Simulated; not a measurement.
# Bands by layer and vacuum level of bilayer T-CdBr2, part 2 of 3

Wanted: the bands by layer, the work function or ionisation potential, and valence spectra of bilayer T-CdBr2. Spin–orbit coupling is left out of the bands unless a step names it.

DFT, LDA, plane-wave PAW, default files, scalar-relativistic.

So far, gap on the k-mesh (eV): step 2 (the crystal that the slab is cut from) 2.53.

**4. Layer-resolved bands, DOS and potential**

The main run: bands along the zone's path, each state's share in the top and middle regions, the DOS and the planar potential.

input.yaml reads:

```yaml
crystal:
  lattice:
    - [3.8430110155, 0.0, 0.0]
    - [-1.9215055077, 3.3281451664, 0.0]
    - [0.0, 0.0, 24.42075]
  atoms:
    - { symbol: Br, position: [0.3333333333, 0.6666666667, 0.6850230705] }
    - { symbol: Cd, position: [0.6666666667, 0.3333333333, 0.6208770774] }
    - { symbol: Br, position: [0.0, 0.0, 0.5569242218] }
    - { symbol: Br, position: [0.6666666667, 0.3333333333, 0.4430390501] }
    - { symbol: Cd, position: [0.3333333333, 0.6666666667, 0.3791496924] }
    - { symbol: Br, position: [0.0, 0.0, 0.3149868878] }
kpoints:
  mp_grid: { grid: [12, 12, 1] }
scf:
  occupations: { method: fermi_dirac, width: 0.02 }
  n_extra_bands: 10
hamiltonian:
  xc: lda
  pseudopotentials: { kind: paw }
output:
  forces: true
  write_potential: true
  volumetric_format: []
  efg: { contact_densities: true }
  dos:
    projected: true
    de: 0.05
    e_range: [-30, 12]
    method: { smearing: { sigma: 0.12, scheme: gaussian } }
  eigenstates:
    kpoints:
      - [0.33333333, 0.33333333, 0.0]
      - [0.31666667, 0.31666667, 0.0]
      - [0.3, 0.3, 0.0]
      - [0.28333333, 0.28333333, 0.0]
      - [0.26666667, 0.26666667, 0.0]
      - [0.25, 0.25, 0.0]
      # [... 40 more points ...]
      - [0.36666667, 0.26666667, 0.0]
      - [0.35, 0.3, 0.0]
    e_range: [-8.0, 6.0]
    unfold:
      supercell_matrix: [[1, 0, 0], [0, 1, 0], [0, 0, 1]]
      layers:
        axis: 3
        edges: [0.151192, 0.411094, 0.411194, 0.5888, 0.5889, 0.848818]
```

Run with:

```
$ dft run input.yaml --threads 4 --pin off --max-ram 12288MiB --backend cpu --events-out ev --progress --plain --runs-dir out
```

The job ended after 25 s (4 threads of Arm Neoverse V1, shared host; peak memory 0.82 GiB).

Numbers from this step:

```
free energy                                                         : -27016.0061 eV
Fermi energy                                                        : 0.6227 eV
gap on the k-mesh                                                   : 3.007 eV
share of occupied states in no projected shell                      : 0.0085 of the occupied states in the window
ionisation potential, upper face                                    : 7.122 eV
upper vacuum level less the lowest empty level (Kohn–Sham affinity) : 4.115 eV
ionisation potential, lower face                                    : 7.122 eV
```

A(k,E), total over k along the path and E. Zero: valence-band maximum.

Ten even steps from '0' (0.04 eV⁻¹) to '9' (6.54 eV⁻¹), each cell a mean:
```
000000002310001333333222321000
000000000133223100011111100000
000001100001210000000000000000
333333333210001233321000012333
000000000211111210012333331000
000000000012121000000001000000
000000000000000000000000000000
000000000000000000000000000000
000000000000000000000000000000
000000000000000000000000000000
000000001112322111111000000000
233333456799999765555555554332
554445666788889975433333344555
112344457632223566665433321111
234434553111111123333455666432
876544310000000001331110112468
333321000011111000023322233443
222223333322222333332233332222
222211100001110000112233333222
000000000000000000000000000000
000000000000000000000000000000
000000000000000000000000000000
```
Columns: k along the path (Å⁻¹) from 0 to 2.58; rows upwards: E (eV) from -6.18 to 6.24.

A(k,E), top over k along the path and E. Zero: valence-band maximum.

Values in eV⁻¹, 12 rows by 16 columns, each cell a mean:
```
0.07 0.07 0.08 0.12 0.29 0.46 0.22 0.36 0.51 0.50 0.51 0.53 0.54 0.43 0.11 0.07
0.50 0.47 0.48 0.50 0.37 0.20 0.36 0.25 0.25 0.37 0.22 0.09 0.08 0.09 0.29 0.49
0.14 0.16 0.15 0.12 0.26 0.46 0.40 0.46 0.39 0.27 0.42 0.54 0.54 0.53 0.34 0.14
0.02 0.02 0.02 0.03 0.03 0.08 0.23 0.14 0.04 0.03 0.04 0.05 0.07 0.05 0.03 0.02
0.02 0.03 0.03 0.03 0.03 0.04 0.05 0.05 0.04 0.03 0.03 0.03 0.03 0.03 0.03 0.02
0.06 0.08 0.10 0.12 0.14 0.23 0.36 0.29 0.20 0.16 0.14 0.13 0.12 0.10 0.08 0.06
0.86 0.80 0.82 1.02 1.24 1.67 1.78 1.77 1.42 1.00 0.94 0.95 0.95 0.96 0.90 0.87
0.39 0.75 0.91 1.05 1.17 0.68 0.42 0.50 0.95 1.19 1.01 0.94 0.95 0.90 0.63 0.38
1.37 1.05 0.88 0.54 0.16 0.10 0.10 0.10 0.12 0.36 0.58 0.39 0.27 0.38 0.88 1.37
0.57 0.59 0.56 0.54 0.54 0.53 0.52 0.52 0.53 0.54 0.58 0.77 0.84 0.83 0.74 0.58
0.14 0.14 0.11 0.07 0.06 0.06 0.06 0.06 0.06 0.07 0.10 0.18 0.23 0.22 0.17 0.14
0.02 0.02 0.02 0.02 0.02 0.01 0.01 0.01 0.02 0.02 0.02 0.02 0.02 0.02 0.02 0.02
```
Columns: k along the path (Å⁻¹) from 0 to 2.58; rows upwards: E (eV) from -6.18 to 6.24.

A(k,E), middle over k along the path and E. Zero: valence-band maximum.

Ten even steps from '0' (0.01 eV⁻¹) to '9' (2.66 eV⁻¹), each cell a mean:
```
000000001310000232222222220000
000000000133233100001111100000
000000000001210000000000000000
222222222110001122221000001222
000000000111111110012222221000
000000000011111000000000000000
000000000000000000000000000000
000000000000000000000000000000
000000000000000000000000000000
000000000000000000000000000000
000000011112322111111100000000
333444467899999766666555554333
543345565799999975332222334445
112344446632223556655433321111
234333453211011134333455666432
765545410000000001331110112467
433321000000000000023322223444
222222332222122223322233322222
222211000000100000012233332222
000000000000000000000000000000
000000000000000000000000000000
000000000000000000000000000000
```
Columns: k along the path (Å⁻¹) from 0 to 2.58; rows upwards: E (eV) from -6.18 to 6.24.

Peaks of A(k,E) at the labelled points: for each region the eleven nearest the zero at most, each over 6 % of that point's highest, and the highest may be left out; weight and spread sum the levels within three half widths or 0.3 eV, so near peaks share levels. Peaks of the spectral function, the first 40 of 65 rows:

```csv
point,weight on,E (eV),A (1/eV),weight near the peak,rms spread of levels (eV)
K,total,-3.98,4.373,2,0.014
K,total,-2.76,6.235,6,0.232
K,total,-2.36,6.204,5,0.198
K,total,-0.98,3.249,3,0.146
K,total,-0.7,5.104,4,0.223
K,total,-0.4,3.135,3,0.151
K,total,4.36,4.136,2,0.028
K,top,-3.98,1.334,0.603,0.002
K,top,-2.76,1.895,1.841,0.223
K,top,-2.42,1.911,1.534,0.187
K,top,-0.7,1.734,1.241,0.205
K,top,4.38,1.49,0.7,0.007
K,middle,-3.98,1.68,0.767,0.014
K,middle,-2.78,2.516,1.997,0.221
K,middle,-2.34,2.269,1.843,0.202
K,middle,-0.7,1.977,1.53,0.218
K,middle,-0.4,1.34,1.232,0.153
K,middle,4.36,1.259,0.609,0.028
Γ,total,-3.92,2.33,1,0
Γ,total,-3.4,2.35,1,0
Γ,total,-1.62,2.471,1,0
Γ,total,-0.64,9.496,5,0.069
Γ,total,-0.08,8.087,4,0.06
Γ,total,3,2.255,1,0
Γ,total,3.84,2.279,1,0
Γ,total,5.12,4.321,2,0.005
Γ,top,-3.92,0.714,0.301,0
Γ,top,-3.4,0.875,0.381,0
Γ,top,-1.62,0.799,0.332,0
Γ,top,-0.62,2.432,1.256,0.068
Γ,top,-0.1,2.554,1.79,0.219
Γ,top,3,0.733,0.325,0
Γ,top,3.84,0.84,0.374,0
Γ,top,5.12,1.203,0.554,0.005
Γ,middle,-3.92,0.921,0.407,0
Γ,middle,-3.4,0.587,0.232,0
Γ,middle,-1.62,0.869,0.334,0
Γ,middle,-0.66,4.706,2.48,0.067
Γ,middle,-0.04,3.142,1.508,0.058
Γ,middle,3,0.775,0.345,0
```

The DOS has structure finer than the step of the table below, so its rows give means over 1 eV, whole bins alone (the curve runs from -16.2 to 7.85 eV). Peaks (eV: height): total -13.7: 20.4, -6.9: 41.4, -4.0: 9.05, -0.3: 11.7; Br 4p -4.0: 5.75, -3.0: 3.74, -1.8: 7.50, -0.3: 11.0; Cd 4d -6.9: 39.9; Cd 5s -14.1: 0.536, -4.0: 2.58, 4.2: 3.73; Cd 5p* 5.9: 3.61, 6.9: 4.50, 7.6: 7.40.

* holds the states left over by the projection beside any projected weight of its own. The DOS by E, zero at the valence-band maximum; means over each step; values in states/eV/cell:

```csv
E (eV),total,Br 4p,Cd 4d,Cd 5s,Cd 5p*,Br 4s
-15,0.00816,2.9e-5,0,0.00177,0,0.00636
-14,7.02,0.0467,0.132,0.338,0.00175,6.49
-13,0.976,0.00484,0.0267,0.00589,2.4e-4,0.937
-12,0,0,0,0,0,0
-11,0,0,0,0,0,0
-10,0,0,0,0,0,0
-9,0,0,0,0,0,0
-8,0.00293,1.7e-4,0.00275,0,0,0
-7,19.9,0.736,19.0,0.0309,0.0237,0.148
-6,0.0595,8.7e-4,0.0577,2.4e-5,3.0e-5,8.3e-4
-5,0,2.5e-5,0,1.0e-5,0,0
-4,3.89,2.49,0.148,1.06,0.0238,0.175
-3,3.06,2.79,0.0730,0.0617,0.0945,0.0330
-2,5.99,5.64,0.0978,0.0350,0.186,0.0268
-1,6.49,6.14,0.214,0.0160,0.103,0.0115
0,4.57,4.31,0.227,0.00666,0.0297,0.00382
1,0,0,0,0,0,0
2,0,0,0,0,0,0
3,0.139,0.0398,1.2e-4,0.0763,0.00906,0.0139
4,3.59,1.18,0.00279,1.95,0.330,0.122
5,0.421,0.0978,1.9e-4,0.147,0.166,0.00998
6,2.52,0.0720,5.9e-4,0.0509,2.39,0.00656
7,3.80,0.0894,8.7e-4,0.0250,3.68,0.00290
```

Sums over each group's atoms; a table of it gives point samples, which can step over narrow peaks. DOS of the group against E, zero at the valence-band maximum; 7 of 10 lines; values in states/eV:

```csv
E (eV),other layers: Br 4p,other layers: Cd 4d,layer 2: Cd 4d,layer 1: Br 4p,layer 3: Br 4p,other layers: Cd 5s,layer 2: Cd 5s
-15,0,0,0,0,0,0,0
-14,0.0210,0.0171,0.0190,0.00763,0.0137,0.249,0.251
-13,0,0,0,0,0,0,0
-12,0,0,0,0,0,0,0
-11,0,0,0,0,0,0,0
-10,0,0,0,0,0,0,0
-9,0,0,0,0,0,0,0
-8,0,0,0,0,0,0,0
-7,0.722,16.6,16.9,0.345,0.369,0.0323,0.0328
-6,0,0,0,0,0,0,0
-5,0,0,0,0,0,0,0
-4,2.25,0.145,0.143,0.932,1.30,0.990,0.991
-3,1.77,0.0466,0.0424,0.758,0.910,0.00903,0.0162
-2,3.06,0.0516,0.0511,1.44,1.48,0.0209,0.0173
-1,2.71,0.0909,0.0972,1.67,1.21,0.00800,0.00764
0,1.78,0.0937,0.0910,0.779,0.963,0.00174,9.0e-4
1,0,0,0,0,0,0,0
2,0,0,0,0,0,0,0
3,0.00633,0,2.0e-5,0.00401,0.00233,0.0133,0.0132
4,0.625,0.00168,0.00160,0.304,0.302,1.05,1.01
5,2.4e-4,0,0,3.6e-5,1.9e-4,2.9e-4,2.5e-4
6,0.0458,4.3e-4,3.7e-4,0.0237,0.0235,0.0333,0.0382
7,0.0406,3.9e-4,3.5e-4,0.0224,0.0161,0.00925,0.00735
```

This run's widths, added to any smearing of the DOS itself: Gaussian 0.45 eV, Lorentzian 0.2 eV plus 0.05 an eV of depth. Table of intensity by binding energy, zero at the valence-band maximum; values in % of the maximum within 13 eV:

```csv
binding energy (eV),21.2 eV,40.8 eV,900 eV,1486.7 eV,9251.7 eV
-1.0,3.09,0.353,0.662,0.771,1.86
-0.5,8.26,0.692,1.52,1.81,4.51
0.0,53.9,3.55,8.97,10.8,27.6
0.5,99.6,6.32,16.2,19.7,50.5
1.0,80.6,4.89,12.5,15.2,39.6
1.5,76.3,4.10,11.5,14.1,37.9
2.0,70.8,3.83,10.9,13.4,36.4
2.5,46.8,2.92,7.66,9.33,25.1
3.0,39.7,2.74,6.87,8.33,23.1
3.5,34.7,2.92,6.93,8.41,27.8
4.0,34.5,3.55,7.88,9.53,33.5
4.5,11.8,2.63,3.98,4.49,11.8
5.0,5.09,3.25,3.68,3.83,6.10
5.5,5.09,5.77,6.02,6.11,7.43
6.0,9.55,14.4,14.6,14.7,15.7
6.5,32.7,54.6,55.1,55.1,55.6
7.0,59.1,98.0,97.9,97.9,97.9
7.5,25.7,41.6,41.3,41.3,41.8
8.0,7.38,11.6,11.6,11.6,12.6
8.5,3.31,4.97,5.07,5.12,6.26
9.0,1.94,2.78,2.91,2.97,4.34
9.5,1.30,1.79,1.94,2.01,3.69
10.0,0.947,1.26,1.44,1.53,3.66
10.5,0.727,0.940,1.18,1.30,4.11
11.0,0.579,0.742,1.08,1.23,5.14
11.5,-,0.620,1.11,1.35,7.18
12.0,-,0.563,1.37,1.76,11.4
12.5,-,0.600,2.19,2.94,22.0
13.0,-,0.895,4.86,6.76,54.7
13.5,-,1.53,10.3,14.5,120
14.0,-,1.27,9.03,12.7,107
14.5,-,0.632,4.09,5.75,47.6
15.0,-,0.361,1.82,2.52,20.1
15.5,-,0.254,1.01,1.37,10.4
16.0,-,0.200,0.660,0.879,6.39
```

Maxima picked by a test of local sharpness, so broad peaks and shoulders can be missing; peaks within 0.45 eV of a curve's cut are left out. Valence peaks, by row:

```csv
photon energy (eV),binding energy (eV),height (% of the maximum within 13 eV),main shell,its share (%)
21.2,6.928,60,Cd 4d,86.37
21.2,3.828,37.46,Br 4p,96.92
21.2,1.678,79.08,Br 4p,99.15
21.2,0.4778,100,Br 4p,98.58
40.8,6.928,100,Cd 4d,99.67
40.8,0.4778,6.352,Br 4p,58.7
900,13.68,11.11,Br 4s,90.51
900,6.928,100,Cd 4d,98.51
900,3.878,8.274,Br 4p,60.55
900,1.728,11.92,Br 4p,89.73
900,0.4778,16.3,Br 4p,83.49
1487,13.68,15.64,Br 4s,92.84
1487,6.928,100,Cd 4d,98.06
1487,3.878,10.06,Br 4p,62.55
1487,1.728,14.64,Br 4p,91.22
1487,0.4778,19.79,Br 4p,86.26
9252,13.68,130.4,Br 4s,97.84
9252,6.928,100,Cd 4d,91.42
9252,3.878,35.89,Br 4p,48.79
9252,1.728,39.7,Br 4p,92.93
9252,0.4778,50.83,Br 4p,93.45
```

The planar mean, electrostatic potential oscillates, so the rows of the table below give means over windows of 1 Å about each position, cut where the curve ends. Its maxima inside the range that stand out by 2 % of the span (Å: eV): 8.5: -1.47, 9.9: -1.63, 12.2: 6.06, 14.5: -1.63, 15.9: -1.48. Its minima: 7.7: -7.27, 9.2: -3.65, 10.7: -7.28, 13.7: -7.29, 15.2: -3.66, 16.7: -7.29.

From the valence-band maximum. Planar mean, electrostatic potential against z; means over each step:

```csv
z (Å),"planar mean, electrostatic potential (eV)"
0,7.12
1,7.12
2,7.12
3,7.12
4,7.13
5,7.11
6,6.82
7,1.05
8,-5.13
9,-2.81
10,-2.88
11,-4.78
12,5.10
13,-0.200
14,-4.77
15,-2.96
16,-3.11
17,-3.96
18,5.96
19,7.07
20,7.12
21,7.12
22,7.12
23,7.12
24,7.12
```

Shapes are the site's partial DOS without matrix elements, which overweights lines from ligand s bands. Intensity against emission energy less the core level's binding energy, zero at the valence-band maximum; read off at these points; values in % of the unpolarised maximum:

```csv
emission energy less the core level's binding energy (eV),Br K-beta valence,"Br K-beta valence, E along x","Br K-beta valence, E along y","Br K-beta valence, E along z",Br L3-N1
-16.0,1.47,1.43,1.43,1.53,14.0
-15.0,1.78,1.71,1.71,1.90,34.8
-14.0,2.17,2.07,2.07,2.37,91.0
-13.0,2.51,2.43,2.43,2.68,65.2
-12.0,2.93,2.90,2.90,3.00,22.8
-11.0,3.63,3.64,3.64,3.61,10.3
-10.0,4.75,4.80,4.80,4.65,5.86
-9.0,6.65,6.76,6.76,6.42,3.92
-8.0,10.1,10.3,10.3,9.59,3.36
-7.0,14.6,14.8,14.8,14.0,4.37
-6.0,19.0,19.2,19.2,18.6,2.74
-5.0,29.7,30.1,30.1,29.1,2.33
-4.0,50.4,50.9,50.9,49.5,4.39
-3.0,72.0,73.1,73.1,69.7,2.81
-2.0,92.6,92.9,92.9,92.0,1.73
-1.3,99.8,98.7,98.7,102,1.33
-1.2,100.0,98.7,98.7,103,1.27
-1.0,99.5,97.8,97.8,103,1.18
0.0,75.6,73.8,73.8,79.2,0.767
1.0,39.1,38.4,38.4,40.6,0.527
```

Window up to 7.8 eV. Shell moments, by row:

```csv
element,shell,occupied states an atom,centre of occupied part (eV),rms width of occupied part (eV),centre up to the window's top (eV),rms width up to the window's top (eV)
Br,4s,1.957,-13.25,2.039,-12.91,3.158
Br,4p,5.54,-1.882,1.622,-1.467,2.238
Cd,5s,0.7784,-6.092,4.261,0.005358,5.768
Cd,5p*,0.2312,-2.258,1.624,6.41,2.144
Cd,4d,9.989,-6.794,1.232,-6.791,1.247
```

Shapes are the site's partial DOS without matrix elements, which overweights lines from ligand s bands. Emission peaks, by row:

```csv
line,energy (eV),height (%)
Br K-beta valence,-1.178,100
"Br K-beta valence, E along x",-1.278,98.76
"Br K-beta valence, E along y",-1.278,98.76
"Br K-beta valence, E along z",-1.028,102.9
Br L3-N1,-13.68,100
```

The spectra weight each projected shell by its atomic cross section (Dirac–Hartree–Slater) and angular factor, for unpolarised light with the analyser at 60° from the beam. Broadening, on top of any smearing of the DOS itself: a Gaussian of 0.45 eV and a Lorentzian of 0.2 eV plus 0.05 times the binding energy (full widths), Fermi edge at 20 K. Each atom is damped by exp[−depth/(λ cos θ)], θ = 60° from the normal, λ from the universal curve. Curves are cut 10 eV under the photon energy, above any shell that the free atom's threshold puts out of reach, or at the lower edge of the window: 11.2 eV at 21.2 eV, 16.2 eV at 40.8 eV, 16.2 eV at 900 eV, 16.2 eV at 1486.7 eV and 16.2 eV at 9251.7 eV. A star in tables and legends marks shells that hold the states left over by the projection (0.9 % of the filled ones), a stand-in for orbitals that the files don't project on. Dipole terms alone, which is rough above 3 keV; no background, satellites or final-state effects.

Share of each shell in the spectrum's area (%), by photon energy:

```csv
shell,21.2 eV,40.8 eV,900 eV,1486.7 eV,9251.7 eV
Br 4s,0.0,0.8,9.5,12.5,45.2
Br 4p,81.1,7.8,21.2,24.3,27.6
Cd 5s,0.0,0.1,0.5,0.7,3.2
Cd 4d,18.8,91.3,68.7,62.4,23.8
```

Cross sections used, in Mb an electron:

```csv
shell,21.2 eV,40.8 eV,900 eV,1486.7 eV,9251.7 eV
Br 4s,-,0.062,0.0031,0.0013,2.9e-5
Br 4p,3.2,0.20,0.0024,8.7e-4,6.5e-6
Cd 5s,0.0084,0.029,8.8e-4,3.6e-4,1.0e-5
Cd 4d,0.96,3.6,0.0091,0.0026,6.4e-6
```

Regions along c: top from 14.4 to 20.7 Å, middle from 10.0 to 14.4 Å.

States with weight above 0.08 nearest the zero at K of the zone, within the window kept, -4.1 to 6.2 eV (levels that the program groups as degenerate share a row):

```csv
E (eV),"weight, total","weight, top","weight, middle"
-2.91,1.00,0.31,0.49
-2.77,1.00,0.24,0.29
-2.75,1.00,0.35,0.50
-2.46,1.00,0.47,0.28
-2.33,1.00,0.14,0.44
-2.31,1.00,0.34,0.33
-1.00,1.00,0.30,0.30
-0.71,1.00,0.68,0.31
-0.68,1.00,0.02,0.47
-0.37,1.00,0.23,0.45
```

States with weight above 0.08 nearest the zero at Γ of the zone, within the window kept, -4.1 to 6.2 eV (levels that the program groups as degenerate share a row):

```csv
E (eV),"weight, total","weight, top","weight, middle"
-3.92,1.00,0.30,0.41
-3.40,1.00,0.38,0.23
-1.61,1.00,0.33,0.33
-0.69,2.00,0.42,1.24
-0.66,1.00,0.29,0.41
-0.54,2.00,0.54,0.82
-0.12,2.00,0.80,0.55
0.00,2.00,0.45,0.96
3.01,1.00,0.33,0.34
3.85,1.00,0.37,0.26
```

States with weight above 0.08 nearest the zero at M of the zone, within the window kept, -4.1 to 6.2 eV (levels that the program groups as degenerate share a row):

```csv
E (eV),"weight, total","weight, top","weight, middle"
-3.48,1.00,0.51,0.33
-3.33,1.00,0.18,0.37
-1.99,1.00,0.22,0.39
-1.77,1.00,0.45,0.34
-1.77,1.00,0.25,0.53
-1.56,1.00,0.30,0.37
-0.64,1.00,0.26,0.33
-0.41,1.00,0.34,0.35
-0.36,1.00,0.34,0.40
-0.14,1.00,0.24,0.48
```

The largest force component on a free atom is 0.081 eV/Å. The relaxation held a dispersion term that this run leaves out, so the two needn't agree; the term doesn't enter the levels.

[end of part 2 of 3]

[Logs are printed without paths, hosts, clocks, repeated set-up lines and the standing remarks that a program may print on its own settings, such as how far it seeks lower states.]

[Hosts, paths, dates, database ids (printed as entryN), source tags and the programs' standing remarks are cut or masked in the printed files.]

[Maps of the electrostatic potential energy from the program leave out the sawtooth potential of an applied field or a dipole correction, so their vacuum need not be flat; work functions include it.]
